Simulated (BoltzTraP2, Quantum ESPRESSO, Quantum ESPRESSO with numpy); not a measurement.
# AlP: polar coupling, polarons and model mobilities, part 2 of 2

Wanted: Fröhlich constants, polaron energies and a first estimate of mobilities in AlP.

Quantum ESPRESSO 7.5; DFT LDA, scalar-relativistic, plane waves, GBRV ultrasoft pseudopotentials.

So far, mean eps_0 (ions relaxed, fixed cell): step 6 (dynmat.x) 10.9.

The database entry behind the starting cell differs from later determinations by our own check (0.1 to 0.3 % short, probably kX units), so it need not match the best structure at ambient conditions.

## (8) Models fed with these numbers

The masses and dielectric data now enter closed formulas: Feynman's polaron for polar coupling, and, with the potentials and the stiffness, relaxation times for acoustic, polar and impurity scattering.

This step: DFT LDA, scalar-relativistic, plane waves, GBRV ultrasoft pseudopotentials (Quantum ESPRESSO with numpy post-processing).

This step gave:

- electron hydrogenic level: 36.8 meV, effective-mass donor or acceptor, conductivity mass and static constant
- electron bohr radius: 18 Å
- hole hydrogenic level: 60.9 meV, effective-mass donor or acceptor, conductivity mass and static constant
- hole bohr radius: 10.9 Å
- Fröhlich estimate of the gap shift: -35.1 meV, zero-point, weak-coupling estimate
- Wannier exciton binding: 36.2, 23 meV, with eps_inf and with eps_static

Parabolic valleys; elastic rates added, polar scattering with in-scattering (Rode's ladder). Electrons at 300 K, model:

| n = N_ionised (cm^-3) | mobility (cm²/Vs) | \|S\| (uV/K) | conductivity (S/cm) | power factor (uW/cm K²) |
| --- | --- | --- | --- | --- |
| 1.00e15 | 962 | 1000 | 0.154 | 0.154 |
| 1.00e16 | 901 | 805 | 1.44 | 0.934 |
| 1.00e17 | 686 | 618 | 11 | 4.2 |
| 1.00e18 | 374 | 443 | 59.9 | 11.8 |
| 1.00e19 | 217 | 261 | 348 | 23.8 |
| 1.00e20 | 147 | 103 | 2350 | 24.8 |

Parabolic valleys; elastic rates added, polar scattering with in-scattering (Rode's ladder). Holes at 300 K, model:

| n = N_ionised (cm^-3) | mobility (cm²/Vs) | \|S\| (uV/K) | conductivity (S/cm) | power factor (uW/cm K²) |
| --- | --- | --- | --- | --- |
| 1.00e15 | 180 | 1143 | 0.0289 | 0.0377 |
| 1.00e16 | 177 | 946 | 0.284 | 0.254 |
| 1.00e17 | 161 | 754 | 2.58 | 1.47 |
| 1.00e18 | 120 | 571 | 19.2 | 6.27 |
| 1.00e19 | 74.4 | 393 | 119 | 18.4 |
| 1.00e20 | 58.7 | 198 | 940 | 36.7 |

Isotropic Froehlich model, one effective LO mode; binding, v, w, mass and radius near 0 K, while the mobility takes v and w at 300 K. Polarons, by row:

| carrier | Froehlich alpha | alpha hw (meV) | Feynman binding energy (meV) | v | w | model mass v²/w² (band masses) | radius (Å) | Hellwarth mobility at 300 K (cm²/Vs) |
| --- | --- | --- | --- | --- | --- | --- | --- | --- |
| electron | 0.212 | 12.8 | 12.9 | 2.97 | 2.92 | 1.03 | 73.7 | 646 |
| hole | 0.368 | 22.3 | 22.5 | 2.99 | 2.9 | 1.06 | 32.1 | 218 |

300 K, model. Table of mobility by carriers; values in cm²/Vs:

| carriers (cm^-3) | electron, mobility | hole, mobility |
| --- | --- | --- |
| 1.0e15 | 962 | 180 |
| 1.0e16 | 901 | 177 |
| 1.0e17 | 686 | 161 |
| 1.0e18 | 374 | 120 |
| 1.0e19 | 217 | 74.4 |
| 1.0e20 | 147 | 58.7 |

Models at n = N_ionised = 1e16 cm^-3; no intervalley or optical deformation scattering. Electron mobility against temperature; values in cm²/Vs:

| temperature (K) | Hellwarth polaron | acoustic | polar optical | impurity | total |
| --- | --- | --- | --- | --- | --- |
| 100 | 29800 | 23600 | 1.9e5 | 13700 | 6220 |
| 150 | 4080 | 12800 | 17600 | 21800 | 4170 |
| 200 | 1590 | 8330 | 5010 | 30700 | 2330 |
| 300 | 646 | 4540 | 1290 | 50300 | 901 |
| 400 | 415 | 2950 | 635 | 71900 | 495 |
| 500 | 317 | 2110 | 415 | 95200 | 336 |
| 700 | 229 | 1270 | 262 | 1.5e5 | 212 |

Models at n = N_ionised = 1e16 cm^-3; no intervalley or optical deformation scattering. The hole mobility by temperature; values in cm²/Vs:

| temperature (K) | Hellwarth polaron | acoustic | polar optical | impurity | total |
| --- | --- | --- | --- | --- | --- |
| 100 | 10100 | 1720 | 65300 | 11900 | 1180 |
| 150 | 1380 | 935 | 6120 | 19400 | 673 |
| 200 | 537 | 608 | 1750 | 27700 | 396 |
| 300 | 218 | 331 | 451 | 46000 | 177 |
| 400 | 140 | 215 | 221 | 66500 | 104 |
| 500 | 107 | 154 | 145 | 88600 | 72.6 |
| 700 | 77.8 | 92.8 | 91.3 | 1.4e5 | 44.8 |

Formulas: α = (e²/4πε₀ħ)(1/ε∞ − 1/ε₀)√(m/2ħω) with the density-of-states mass of one valley; Feynman's variational v and w at temperature (Ōsaka), with Hellwarth's mobility on the conductivity mass; acoustic rate ∝ D² kT g(E)/C; Brooks–Herring impurities; elastic rates added at each energy, and the polar term solved with its in-scattering on Rode's ladder of energies E ± ħω; hydrogenic level 13.6 eV · m/ε₀² on the conductivity mass. The relaxation-time rows were computed again from the same inputs, since a first pass had left out the in-scattering and read low.

The models took:

| Quantity | Value |
| --- | --- |
| masses from | DFT LDA, scalar-relativistic, plane waves, GBRV ultrasoft pseudopotentials  |
| coupling from | DFT LDA, scalar-relativistic, plane waves, GBRV ultrasoft pseudopotentials  |
| ε∞ | 8.646  |
| ε static | 10.85  |
| LO energy | 60.58 meV, effective (Hellwarth-Biaggio B) |
| longitudinal modulus | 153.2 GPa |
| potential reference | electrostatic potential at the nuclei  |
| electron DOS mass | 0.362 m_e, one valley and band |
| electron conductivity mass | 0.319 m_e |
| electron valleys or bands | 3  |
| electron deformation potential | 5.45 eV (0.5 at least) |
| hole DOS mass | 1.09 m_e, one valley and band |
| hole conductivity mass | 0.527 m_e |
| hole valleys or bands | 3  |
| hole deformation potential | 6.87 eV (0.5 at least) |

## (9) Outcome

```
electron polaron                           : α = 0.212, binding 12.9 meV, Hellwarth mobility (polar modes) 646 cm²/Vs at 300 K
hole polaron                               : α = 0.368, binding 22.5 meV, Hellwarth mobility (polar modes) 218 cm²/Vs at 300 K
electron mobility, model, 300 K, 1e17 cm⁻³ : 686 cm²/Vs
hole mobility, model, 300 K, 1e17 cm⁻³     : 161 cm²/Vs
electron hydrogenic level                  : 36.8 meV, effective-mass donor or acceptor, conductivity mass and static constant
electron bohr radius                       : 18 Å
hole hydrogenic level                      : 60.9 meV, effective-mass donor or acceptor, conductivity mass and static constant
hole bohr radius                           : 10.9 Å
Fröhlich estimate of the gap shift         : -35.1 meV, zero-point, weak-coupling estimate
Wannier exciton binding                    : 36.2, 23 meV, with eps_inf and with eps_static
```

**Reading.** The relaxation-time mobilities include in-scattering, computed again from the inputs after a first pass without it. Both carriers couple weakly to the polar modes (α under 1), and a band picture holds. The continuum model cannot tell whether a carrier traps itself on a few atoms, as holes do in many halides and oxides. Two models stand side by side: the polaron model dresses the carrier and counts polar modes alone, while the relaxation-time model keeps the bare mass and adds acoustic and impurity scattering, so their mobilities need not agree. Hellwarth's formula also reads low where kT is well under the phonon energy, by about 3kT/2ħω. For electrons at 300 K and 1e16 cm⁻³ the polar optical scattering limits the model's mobility. For holes at 300 K and 1e16 cm⁻³ the acoustic scattering limits the model's mobility. These are closed-form models on parabolic, isotropic bands, good for trends. They leave out intervalley, optical deformation and piezoelectric scattering, so where polar coupling is weak the mobilities can be several times too high, for holes up to ten times. Semilocal functionals usually give gaps that are too small, and light masses that are too light along with them. Without spin–orbit coupling the valence top is threefold; the coupling would split off one band and change the heavy-hole masses.

Measured cost of this study's runs, whether or not they are used above (LDA, AlP, 2 atoms, cutoff 40 Ry), on shared hosts:

| program | run | k-mesh | hardware | runs | wall time |
| --- | --- | --- | --- | --- | --- |
| Quantum ESPRESSO's pw.x | SCF | 8×8×8 | 4 MPI ranks of Arm Neoverse V2 | 1 | 2.3 s |
| Quantum ESPRESSO's pw.x | bands at fixed density | – | 4 MPI ranks of Arm Neoverse V2 | 1 | 7.8 s |
| Quantum ESPRESSO's ph.x | phonons by linear response | 8×8×8 | 4 MPI ranks of Arm Neoverse V2 | 1 | 18 s |
| Quantum ESPRESSO's dynmat.x | zone-centre modes, IR and Raman | 8×8×8 | 1 thread of Arm Neoverse V2 | 2 | 0.47 s each |

Each time is that of one step. Some steps read the files of earlier runs, which need not all be listed here.

[Launcher and loader lines and one remark on files are left out of these logs.]

[Logs are printed without paths, hosts, clocks, repeated set-up lines and the standing remarks that a program may print on its own settings, such as how far it seeks lower states.]

[Hosts, paths, dates, database ids (printed as entryN), source tags and the programs' standing remarks are cut or masked in the printed files.]
